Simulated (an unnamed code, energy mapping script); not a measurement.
# MnS2 monolayer: exchange couplings from total energies (0.1 holes a magnetic atom)

Aim: the exchange couplings of MnS2 monolayer from the energies of a few collinear orders, and the ordering temperature that they give.

Main program and level: unnamed code; PBE with U = 3.4 eV on Mn d, ortho-atomic projectors; plane waves, U on orthogonalised atomic orbitals unless named otherwise, collinear spin, no spin–orbit coupling.

## 1. The structure

The cell holds 3 atoms: 1 Mn and 2 S. Cell: a = 3.362 Å, b = 3.362 Å, c = 17.614 Å, α = 90.0°, β = 90.0°, γ = 120.0°. It derives from MnS2. one layer cut from the bulk crystal, unrelaxed, 15 A of vacuum. Vacuum lies along c.

Coordinates:

```cif
data_structure
_symmetry_space_group_name_H-M 'P 1'
_symmetry_Int_Tables_number 1
_cell_length_a 3.3622
_cell_length_b 3.3622
_cell_length_c 17.6141
_cell_angle_alpha 90.000
_cell_angle_beta 90.000
_cell_angle_gamma 120.000
_cell_volume 172.44
loop_
_atom_site_label
_atom_site_type_symbol
_atom_site_fract_x
_atom_site_fract_y
_atom_site_fract_z
_atom_site_occupancy
Mn1 Mn 0.00000 0.00000 0.50000 1
S2 S 0.33333 0.66667 0.57420 1
S3 S 0.66667 0.33333 0.42579 1
```

The cell comes from a database of computed structures, and need not be the one that the compound takes in experiment.

This cell differs from the given one by: 0.1 holes a magnetic atom. The charge is balanced by a uniform background.

The U corrects the self-interaction that lets semilocal functionals spread d and f electrons too far. Its value here is typed, not computed.

## 2. One set of occupation matrices for all orders

A corrected shell can settle in several orbital fillings. One parallel run, with an occupation width a fifth wider than the orders use, therefore is to supply the occupation matrices. All orders start from them.

The input, input.yaml:

```yaml
crystal:
  lattice:
    - [3.362157862, 0.0, 0.0]
    - [-1.681078931, 2.91171412, 0.0]
    - [0.0, 0.0, 17.614128]
  atoms:
    - { symbol: Mn, position: [0.0, 0.0, 0.5], spin: 4.5 }
    - { symbol: S, position: [0.333333333, 0.666666667, 0.574205] }
    - { symbol: S, position: [0.666666667, 0.333333333, 0.425795] }
magnetization:
  spin_polarized: true
total_charge: 0.1
kpoints:
  mp_grid: { grid: [12, 12, 1] }
hamiltonian:
  xc: pbe
  hubbard:
    sites: [{ species: Mn, l: d, u_eff: 3.4 }]
    projectors: ortho-atomic
scf:
  occupations: { method: fermi_dirac, width: 0.084 }
output:
  eigenvalues: true
```

Launch:

```bash
$ dft run input.yaml --threads 4 --pin off --max-ram 8192MiB --backend cpu --events-out ev --progress --plain --runs-dir out
```

Numbers of over 12 decimals in the logs are rounded to 6 here.

The program printed:

```text
Engine: dft, aarch64-unknown-linux-gnu
Pseudopotentials: kind: paw
Pseudopotential: Mn, paw, valence charge 15, recommended cutoff 420 eV (normal), Mn.paw
Pseudopotential: S, paw, valence charge 6, recommended cutoff 420 eV (normal), S.paw
Functional definition: PBE
  parameter kappa = 0.804
  parameter beta = 0.066725
  exchange = pbe_x(kappa = kappa, mu = beta*pi^2/3)
  correlation = pbe_c(beta = beta)
Crystal: 3 atoms, lattice volume = 172.436 Å³
Basis set: ecut = 420 eV, 3383 PW (Γ)
Bands: 20, of which v1, the nominal top of the filled ones, is band 13 counted from 1 (12 counted from 0)
Symmetry: 12 space group operations
Space group: P-3m1 (ITA 164), of the structure as read, at distance tolerance 5.6e-5 Å
Magnetic group: BNS 164.85 (UNI 1315), of the structure as read, at distance tolerance 5.6e-5 Å
k-points: 19 of 144
Non-local potential: Mn, projectors of the file, l = 0: 3, l = 1: 2, l = 2: 3, l = 3: 1
Non-local potential: S, projectors of the file, l = 0: 2, l = 1: 2, l = 2: 2
PAW form: soft (Blöchl's): semilocal exchange-correlation on the pseudo side does not see the compensation charge
PAW one-centre angular grid: Mn, 590 points (default); XC on 64 Gauss nodes
PAW one-centre angular grid: S, 110 points (default); XC on 64 Gauss nodes
Initial density: superposition of atomic densities (neutral atoms scaled as one to the charged cell's electrons: chi_scale 0, normalization atom)
Starting moments: Σ|m| = 4.5 μB on 1 of 3 sites
Initial wavefunctions: pseudopotential atomic-orbital guess
Functional: x = pbe(κ = 0.804, μ = 0.219515), c = pbe(β = 0.066725)
SCF iter   1: F=—  HF=-5701.831478 eV  |F-HF|=—  |Δ(HF+E_count)|=         —  Δρ=2.40e-2 (↑1.45e-2 ↓2.40e-2)  dr2=1.61e0  dr2_m=4.58e-1  M=3.035 μB ∫|m|=4.592 μB  β_m=0.30  ethr=3.10e-3  ⟨swp⟩=11.1  Hψ=5492  notcnv=0
preconditioner: auto → none  [metal: Δε(μ)=0.191 eV  Ē_g=10.285 eV  σ=0.084 eV  W_gap=0.44  n_scr=10 (ndim 8)  ℏωp=12.3 eV  f_vac=0.643  D(μ)=0.74/eV (n_scr^D=4)  sad-step TF]
SCF iter   2: F=—  HF=-5702.101857 eV  |F-HF|=—  |Δ(HF+E_count)|=   2.70e-1  Δρ=1.70e-2 (↑1.41e-2 ↓1.70e-2)  dr2=8.56e-1  dr2_m=3.07e-1  M=2.979 μB ∫|m|=4.567 μB  β_m=0.30  ethr=3.10e-3  ⟨swp⟩=2.0  Hψ=1235  notcnv=0  defer=47
SCF iter   3: F=—  HF=-5702.125492 eV  |F-HF|=—  |Δ(HF+E_count)|=   2.36e-2  Δρ=1.21e-2 (↑9.57e-3 ↓1.21e-2)  dr2=1.18e-1  dr2_m=1.75e-1  M=2.955 μB ∫|m|=4.546 μB  β_m=0.30  ethr=3.10e-3  ⟨swp⟩=2.7  Hψ=1387  notcnv=0  defer=49
SCF iter   4: F=—  HF=-5702.237390 eV  |F-HF|=—  |Δ(HF+E_count)|=   1.12e-1  Δρ=9.86e-3 (↑9.86e-3 ↓7.94e-3)  dr2=2.50e-2  dr2_m=1.21e-1  M=2.939 μB ∫|m|=4.517 μB  β_m=0.30  ethr=4.37e-4  ⟨swp⟩=2.8  Hψ=1246  notcnv=0  defer=51
[...]
SCF iter  12: F=—  HF=-5702.409362 eV  |F-HF|=—  |Δ(HF+E_count)|=   5.27e-4  Δρ=7.55e-4 (↑3.65e-4 ↓7.55e-4)  dr2=1.04e-3  dr2_m=3.82e-4  M=2.916 μB ∫|m|=4.238 μB  β_m=0.60  ethr=3.69e-8  ⟨swp⟩=4.1  Hψ=2219  notcnv=0  defer=51
SCF iter  13: F=—  HF=-5702.409784 eV  |F-HF|=—  |Δ(HF+E_count)|=   4.21e-4  Δρ=2.55e-4 (↑2.06e-4 ↓2.55e-4)  dr2=1.30e-5  dr2_m=8.34e-5  M=2.917 μB ∫|m|=4.218 μB  β_m=0.80  ethr=3.69e-8  ⟨swp⟩=3.1  Hψ=1639  notcnv=0  defer=51
SCF iter  14: F=—  HF=-5702.409926 eV  |F-HF|=—  |Δ(HF+E_count)|=   1.42e-4  Δρ=4.24e-5 (↑3.64e-5 ↓4.24e-5)  dr2=3.30e-6  dr2_m=2.07e-6  M=2.918 μB ∫|m|=4.203 μB  β_m=0.80  ethr=3.69e-8  ⟨swp⟩=3.1  Hψ=1499  notcnv=0  defer=51
SCF iter  15: F=—  HF=-5702.409930 eV  |F-HF|=—  |Δ(HF+E_count)|=   3.64e-6  Δρ=2.28e-5 (↑2.28e-5 ↓1.47e-5)  dr2=2.34e-6  dr2_m=3.52e-7  M=2.919 μB ∫|m|=4.200 μB  β_m=0.68  ethr=1.23e-8  ⟨swp⟩=2.9  Hψ=1532  notcnv=0  defer=51
SCF iter  16: F=-5702.409930 eV  HF=-5702.409930 eV  |F-HF|=1.03e-8  |Δ(HF+E_count)|=   1.39e-7  Δρ=3.47e-6 (↑3.28e-6 ↓3.47e-6)  dr2=1.40e-8  dr2_m=1.47e-8  M=2.919 μB ∫|m|=4.199 μB  ethr=3.72e-10  ⟨swp⟩=7.7  Hψ=3764  notcnv=0
SCF 1 converged in 16 iterations: F = -5702.409930 eV  dr2 = 1.40e-8
[...]
SCF converged after 16 iterations
Magnetization: 2.9187 μB (14.9094 up, 11.9906 down)
Absolute magnetization: 4.1982 μB (∫|ρ↑−ρ↓|, with the PAW one-centre terms)
Spin contamination: 0.3863 ħ² per cell (⟨S²⟩ above its minimum at these occupations)
Per-site moments (μB) at R_I (Å): [(3.283080, 0.965323), (-0.232031, 0.965323), (-0.232031, 0.965323)]
Free energy (F): -5702.409930 eV
Harris-Foulkes:  -5702.409930 eV  (|F-HF|=1.03e-8)
Internal energy: -5702.399732 eV  (E = F + TS)
E sigma→0 (E₀):  -5702.404831 eV
Entropy (-TS):   -0.010198 eV (-3.399 meV/atom)
Fermi energy:    -2.708291 eV
--- Per-component energies (eV) ---
  E_band       = -622.565490
  E_kinetic    = 513.251977
  E_local      = -15280.949506  (includes V_loc(G=0)·N_el)
  E_nonlocal   = 300.064692
  E_hartree    = 7237.838801
  E_xc         = -306.244680
  E_vxc        = -318.110919  (∫ρ·V_xc dr)
  E_hubbard    = 1.815593  (on-site DFT+U / exact-exchange correction)
  E_vhub       = -5.682171  (the Hubbard potential's part of the band-sum identity)
  E_paw        = -2500.215617  (= ΣΔE_a)
  E_vpaw       = -306.814536  (= ΣTr[D̂ρ^β])
  E_aug_tail   = -0.000006  (compensation charges beyond the density's cutoff)
  E_ewald      = 4332.039016
  E_smearing   = -0.010198  (= −TS)
  E_closure    = -0.000000  (closes the sum)
  E_deformation_potential = 0.464831  (in the stress; not in F)
  Σ components = -5702.409930   (vs F -5702.409930, Δ=0.00e0)
--- Band table (eV; the first three rows and the last of 38) ---
  k-point 0 ↑: bands = [... 9 lower, -6.9381, -6.9381, -5.0596, -3.4999, -2.4154, -2.4154, -0.6918, -0.6918, ... 3 higher]
  k-point 1 ↑: bands = [... 9 lower, -6.9811, -6.9633, -5.1047, -3.3857, -2.7572, -2.5042, -1.0934, -0.7596, ... 3 higher]
  k-point 2 ↑: bands = [... 9 lower, -7.0944, -7.0499, -5.2614, -3.5397, -3.1265, -2.7839, -1.8530, -0.8845, ... 3 higher]
  k-point 18 ↓: bands = [... 9 lower, -5.5686, -4.8254, -4.8254, -0.3072, -0.0678, -0.0678, 0.2666, 0.2666, ... 3 higher]
Occupation matrices written to <dir>
```

Run time: 2.6 s. Hardware: 4 threads of Arm Neoverse V2, shared host; peak memory 0.52 GiB; 9.3 s of CPU time.

The column dr2 measures how far the density is from self-consistency, as an energy; F and HF (Harris–Foulkes) agree once it is small.

This step gave:

```
final state                       : ferromagnetic
electrons in the corrected shells : 5.478 e
largest moment                    : 3.283 μB
```

## 3. Order 1: parallel, cell A of 6 atoms

The parallel order is the zero of energy for this cell and mesh.

The input, input.yaml:

```yaml
crystal:
  lattice:
    - [3.362157862, 0.0, 0.0]
    - [-3.362157862, 5.82342824, 0.0]
    - [0.0, 0.0, 17.614128]
  atoms:
    - { symbol: Mn, position: [0.0, 0.0, 0.5], spin: 4.5 }
    - { symbol: Mn, position: [0.0, 0.5, 0.5], spin: 4.5 }
    - { symbol: S, position: [0.333333333, 0.333333334, 0.574205] }
    - { symbol: S, position: [0.333333333, 0.833333333, 0.574205] }
    - { symbol: S, position: [0.666666667, 0.166666666, 0.425795] }
    - { symbol: S, position: [0.666666667, 0.666666667, 0.425795] }
magnetization:
  spin_polarized: true
total_charge: 0.2
kpoints:
  mp_grid: { grid: [12, 6, 1] }
hamiltonian:
  xc: pbe
  hubbard:
    sites:
      - { species: Mn, l: d, u_eff: 3.4 }
      - { site: 0, l: d, u_eff: 3.4, starting_ns: [{ spin: up, occupation_matrix: mn1_major }, { spin: down, occupation_matrix: mn1_minor }] }
      - { site: 1, l: d, u_eff: 3.4, starting_ns: [{ spin: up, occupation_matrix: mn1_major }, { spin: down, occupation_matrix: mn1_minor }] }
    projectors: ortho-atomic
    occupation_matrices:
      mn1_major:
        matrix:
          - [0.991, 0.0, 0.0, 0.0, 0.0]
          - [0.0, 0.837, 0.0, 0.0, -0.107]
          - [0.0, 0.0, 0.837, -0.107, 0.0]
          - [0.0, 0.0, -0.107, 0.918, 0.0]
          - [0.0, -0.107, 0.0, 0.0, 0.918]
      mn1_minor:
        matrix:
          - [0.071, 0.0, 0.0, 0.0, 0.0]
          - [0.0, 0.275, 0.0, 0.0, 0.14]
          - [0.0, 0.0, 0.275, 0.14, 0.0]
          - [0.0, 0.0, 0.14, 0.179, 0.0]
          - [0.0, 0.14, 0.0, 0.0, 0.179]
scf:
  occupations: { method: fermi_dirac, width: 0.07 }
output:
  eigenvalues: true
```

The program printed:

```text
[...]
Crystal: 6 atoms, lattice volume = 344.872 Å³
Basis set: ecut = 420 eV, 6743 PW (Γ)
Bands: 38, of which v1, the nominal top of the filled ones, is band 27 counted from 1 (26 counted from 0)
Symmetry: 8 space group operations
[...]
k-points: 25 of 72
[...]
Starting moments: Σ|m| = 9 μB on 2 of 6 sites
[...]
SCF iter   1: F=—  HF=-11404.309235 eV  |F-HF|=—  |Δ(HF+E_count)|=         —  Δρ=2.98e-2 (↑1.71e-2 ↓2.98e-2)  dr2=3.89e0  dr2_m=1.47e0  M=6.032 μB ∫|m|=8.423 μB  β_m=0.30  ethr=3.10e-3  ⟨swp⟩=11.6  Hψ=11219  notcnv=0
[...]
spin=Collinear: Resta preconditioning applied to the charge; magnetization (m = ρ↑ − ρ↓) channel mixes plain (no charge-response kernel on spin).
SCF iter   2: F=—  HF=-11404.375767 eV  |F-HF|=—  |Δ(HF+E_count)|=   6.65e-2  Δρ=2.30e-2 (↑2.30e-2 ↓1.63e-2)  dr2=1.17e0  dr2_m=1.01e0  M=5.953 μB ∫|m|=8.436 μB  β_m=0.30  ethr=3.10e-3  ⟨swp⟩=3.3  Hψ=3394  notcnv=0  defer=100
[...]
SCF iter  15: F=-11404.816690 eV  HF=-11404.816690 eV  |F-HF|=1.71e-9  |Δ(HF+E_count)|=   8.98e-8  Δρ=1.16e-6 (↑1.16e-6 ↓7.35e-7)  dr2=5.59e-9  dr2_m=1.92e-9  M=5.836 μB ∫|m|=8.400 μB  ethr=1.86e-10  ⟨swp⟩=11.0  Hψ=7678  notcnv=0
SCF 1 converged in 15 iterations: F = -11404.816690 eV  dr2 = 5.59e-9
[...]
SCF converged after 15 iterations
Magnetization: 5.8357 μB (29.8179 up, 23.9821 down)
Absolute magnetization: 8.3979 μB (∫|ρ↑−ρ↓|, with the PAW one-centre terms)
[...]
Per-site moments (μB) at R_I (Å): [(3.283068, 0.965323), (3.283068, 0.965323), (-0.232367, 0.965323), (-0.232367, 0.965323), (-0.232367, 0.965323), (-0.232367, 0.965323)]
Free energy (F): -11404.816690 eV
[...]
Internal energy: -11404.801871 eV  (E = F + TS)
E sigma→0 (E₀):  -11404.809281 eV
Entropy (-TS):   -0.014819 eV (-2.470 meV/atom)
Fermi energy:    -2.719362 eV
[...]
--- Specified on-site occupations, and those of the state reported ---
  electrons in the specified blocks: 10.9600 specified, 10.9568 found
  site 1 (l=d) ↑: largest change of an orbital's occupation 0.0006; electrons 4.5010 specified, 4.5000 found; spectral distance 0.0007
[...]
site 0 (l=d) ↓: largest change of an orbital's occupation 0.0006; electrons 0.9790 specified, 0.9784 found; spectral distance 0.0010
[...]
--- Band table (eV; the first three rows and the last of 50) ---
  k-point 0 ↑: bands = [... 23 lower, -5.5404, -5.0601, -4.4193, -4.3568, -3.5004, -2.4158, -2.4158, -1.2931, ... 7 higher]
  k-point 1 ↑: bands = [... 23 lower, -5.5598, -5.1052, -4.2734, -4.1741, -3.3862, -2.7576, -2.5046, -1.4018, ... 7 higher]
  k-point 2 ↑: bands = [... 23 lower, -5.2619, -5.0096, -3.9155, -3.7400, -3.5401, -3.1270, -2.7843, -1.8534, ... 7 higher]
  k-point 24 ↓: bands = [... 23 lower, -4.3102, -0.5215, -0.5215, -0.3365, -0.3365, 0.0001, 0.0001, 0.4262, ... 7 higher]
Occupation matrices written to <dir>
```

It took 14 s on 4 threads; peak memory 1.1 GiB; 53 s of CPU time.

Spin moment in the sphere by atom:

| atom | spin moment in the sphere (μB) |
| --- | --- |
| Mn1 | 3.28 |
| Mn2 | 3.28 |
| S3 | -0.23 |
| S4 | -0.23 |
| S5 | -0.23 |
| S6 | -0.23 |

The run ends ferromagnetic.

## 4. Order 2: compensated +−, cell A of 6 atoms

This order reverses 4 of the 6 neighbours at 3.36 Å, 4 of the 6 neighbours at 5.82 Å and 0 of the 6 neighbours at 6.72 Å, counted for an average magnetic atom.

input.yaml, as its differences from that of step 3:

```diff
@@ -7,3 +7,3 @@
     - { symbol: Mn, position: [0.0, 0.0, 0.5], spin: 4.5 }
-    - { symbol: Mn, position: [0.0, 0.5, 0.5], spin: 4.5 }
+    - { symbol: Mn, position: [0.0, 0.5, 0.5], spin: -4.5 }
     - { symbol: S, position: [0.333333333, 0.333333334, 0.574205] }
@@ -23,3 +23,3 @@
       - { site: 0, l: d, u_eff: 3.4, starting_ns: [{ spin: up, occupation_matrix: mn1_major }, { spin: down, occupation_matrix: mn1_minor }] }
-      - { site: 1, l: d, u_eff: 3.4, starting_ns: [{ spin: up, occupation_matrix: mn1_major }, { spin: down, occupation_matrix: mn1_minor }] }
+      - { site: 1, l: d, u_eff: 3.4, starting_ns: [{ spin: up, occupation_matrix: mn1_minor }, { spin: down, occupation_matrix: mn1_major }] }
     projectors: ortho-atomic
```

The program printed:

```text
[...]
Crystal: 6 atoms, lattice volume = 344.872 Å³
Basis set: ecut = 420 eV, 6743 PW (Γ)
Bands: 38, of which v1, the nominal top of the filled ones, is band 27 counted from 1 (26 counted from 0)
Symmetry: 4 space group operations
[...]
k-points: 25 of 72
[...]
Starting moments: Σ|m| = 9 μB on 2 of 6 sites
Starting magnetic order: antiferromagnet; a translation exchanges its spin sublattices: spin-degenerate at every k-point
[...]
SCF iter   1: F=—  HF=-11404.142303 eV  |F-HF|=—  |Δ(HF+E_count)|=         —  Δρ=2.39e-2 (↑2.39e-2 ↓2.39e-2)  dr2=3.82e0  dr2_m=1.39e0  M=0.000 μB ∫|m|=8.125 μB  β_m=0.30  ethr=3.10e-3  ⟨swp⟩=10.4  Hψ=11165  notcnv=0  defer=24
[...]
SCF iter  16: F=-11404.648486 eV  HF=-11404.648486 eV  |F-HF|=7.13e-10  |Δ(HF+E_count)|=   5.10e-9  Δρ=1.05e-6 (↑9.92e-7 ↓1.05e-6)  dr2=3.41e-9  dr2_m=2.32e-9  M=0.000 μB ∫|m|=7.832 μB  ethr=1.86e-10  ⟨swp⟩=14.5  Hψ=8681  notcnv=0
SCF 1 converged in 16 iterations: F = -11404.648486 eV  dr2 = 3.41e-9
[...]
SCF converged after 16 iterations
Magnetization: 0.0000 μB (26.9000 up, 26.9000 down)
Absolute magnetization: 7.8294 μB (∫|ρ↑−ρ↓|, with the PAW one-centre terms)
[...]
Per-site moments (μB) at R_I (Å): [(3.172440, 0.965323), (-3.172439, 0.965323), (0.065129, 0.965323), (-0.065129, 0.965323), (-0.065129, 0.965323), (0.065129, 0.965323)]
Free energy (F): -11404.648486 eV
[...]
Internal energy: -11404.636068 eV  (E = F + TS)
E sigma→0 (E₀):  -11404.642277 eV
Entropy (-TS):   -0.012418 eV (-2.070 meV/atom)
Fermi energy:    -2.838895 eV
[...]
--- Specified on-site occupations, and those of the state reported ---
  electrons in the specified blocks: 10.9600 specified, 10.9875 found
[...]
--- Band table (eV; the first three rows and the last of 50) ---
  k-point 0 ↑: bands = [... 23 lower, -4.4648, -3.6619, -2.5874, -2.5859, -1.5850, -1.2514, -1.0492, 0.1052, ... 7 higher]
  k-point 1 ↑: bands = [... 23 lower, -4.3002, -3.5285, -3.0401, -2.7704, -1.4229, -1.3855, -1.0445, 0.1247, ... 7 higher]
  k-point 2 ↑: bands = [... 23 lower, -3.9800, -3.8110, -3.2699, -3.1288, -1.8322, -1.1434, -1.0430, 0.0453, ... 7 higher]
  k-point 24 ↓: bands = [... 23 lower, -5.1831, -4.9956, -4.2503, -4.0704, -2.2097, -1.3417, -0.6053, -0.3495, ... 7 higher]
Occupation matrices written to <dir>
```

It took 15 s on 4 threads; peak memory 1.1 GiB; 58 s of CPU time.

Spin moment in the sphere by atom:

```
atom  spin moment in the sphere (μB)
 Mn1                            3.17
 Mn2                           -3.17
  S3                            0.07
  S4                           -0.07
  S5                           -0.07
  S6                            0.07
```

The run ends antiferromagnetic, 83.50 meV a magnetic atom above the parallel order of its cell (energies taken at zero occupation width, not the printed F).

## 5. Run 3 (parallel; cell B, 9 atoms)

A new cell needs its own zero of energy.

The input, input.yaml:

```yaml
crystal:
  lattice:
    - [0.0, 5.82342824, 0.0]
    - [-5.043236793, 8.73514236, 0.0]
    - [0.0, 0.0, 17.614128]
  atoms:
    - { symbol: Mn, position: [0.0, 0.0, 0.5], spin: 4.5 }
    - { symbol: Mn, position: [0.0, 0.333333333, 0.5], spin: 4.5 }
    - { symbol: Mn, position: [0.0, 0.666666667, 0.5], spin: 4.5 }
    - { symbol: S, position: [0.333333333, 0.0, 0.574205] }
    - { symbol: S, position: [0.333333333, 0.333333334, 0.574205] }
    - { symbol: S, position: [0.333333333, 0.666666667, 0.574205] }
    - { symbol: S, position: [0.666666667, 0.666666666, 0.425795] }
    - { symbol: S, position: [0.666666667, 0.0, 0.425795] }
    - { symbol: S, position: [0.666666667, 0.333333333, 0.425795] }
magnetization:
  spin_polarized: true
total_charge: 0.3
kpoints:
  mp_grid: { grid: [12, 12, 1] }
hamiltonian:
  xc: pbe
  hubbard:
    sites:
      - { species: Mn, l: d, u_eff: 3.4 }
      - { site: 0, l: d, u_eff: 3.4, starting_ns: [{ spin: up, occupation_matrix: mn1_major }, { spin: down, occupation_matrix: mn1_minor }] }
      - { site: 1, l: d, u_eff: 3.4, starting_ns: [{ spin: up, occupation_matrix: mn1_major }, { spin: down, occupation_matrix: mn1_minor }] }
      - { site: 2, l: d, u_eff: 3.4, starting_ns: [{ spin: up, occupation_matrix: mn1_major }, { spin: down, occupation_matrix: mn1_minor }] }
    projectors: ortho-atomic
    occupation_matrices:
      mn1_major:
        matrix:
          - [0.991, 0.0, 0.0, 0.0, 0.0]
          - [0.0, 0.837, 0.0, 0.0, -0.107]
          - [0.0, 0.0, 0.837, -0.107, 0.0]
          - [0.0, 0.0, -0.107, 0.918, 0.0]
          - [0.0, -0.107, 0.0, 0.0, 0.918]
      mn1_minor:
        matrix:
          - [0.071, 0.0, 0.0, 0.0, 0.0]
          - [0.0, 0.275, 0.0, 0.0, 0.14]
          - [0.0, 0.0, 0.275, 0.14, 0.0]
          - [0.0, 0.0, 0.14, 0.179, 0.0]
          - [0.0, 0.14, 0.0, 0.0, 0.179]
scf:
  occupations: { method: fermi_dirac, width: 0.07 }
output:
  eigenvalues: true
```

The program printed:

```text
[...]
Crystal: 9 atoms, lattice volume = 517.308 Å³
Basis set: ecut = 420 eV, 10127 PW (Γ)
Bands: 57, of which v1, the nominal top of the filled ones, is band 40 counted from 1 (39 counted from 0)
Symmetry: 36 space group operations
[...]
k-points: 19 of 144
[...]
Starting moments: Σ|m| = 13.5 μB on 3 of 9 sites
[...]
k-point 1 ↑: bands = [... 36 lower, -5.5642, -5.0747, -4.8957, -4.7614, -4.7382, -4.6222, -3.4596, -2.5349, ... 13 higher]
  k-point 2 ↑: bands = [... 36 lower, -5.5948, -5.1211, -4.9365, -4.6918, -4.5370, -4.2973, -3.3506, -2.8462, ... 13 higher]
  k-point 18 ↓: bands = [... 36 lower, -1.0829, -1.0829, -1.0829, -0.1132, -0.1132, -0.1132, 0.1074, 0.1074, ... 13 higher]
Occupation matrices written to <dir>
[key lines of the parts left out:]
SCF converged after 16 iterations
Magnetization: 8.7415 μB (44.7207 up, 35.9793 down)
Free energy (F): -17107.226465 eV
Fermi energy:    -2.715513 eV
```

It took 28 s on 4 threads; peak memory 1.8 GiB.

The run ends ferromagnetic. For each magnetic atom its energy differs from the parallel run of the first cell by -1.13 meV, an error that one common reference would have brought in.

(Part 1 of 2 ends here.)

[Logs and program files are shortened in this print: banners, set-up blocks, solver, clock and traceback lines can be left out without a mark of their own.]

[Logs are printed without paths, hosts, clocks, repeated set-up lines and the standing remarks that a program may print on its own settings, such as how far it seeks lower states.]

[Hosts, paths, dates, database ids (printed as entryN), source tags and the programs' standing remarks are cut or masked in the printed files.]

[Where a cell is said to come from a database of computed structures, the database is the Materials Project.]
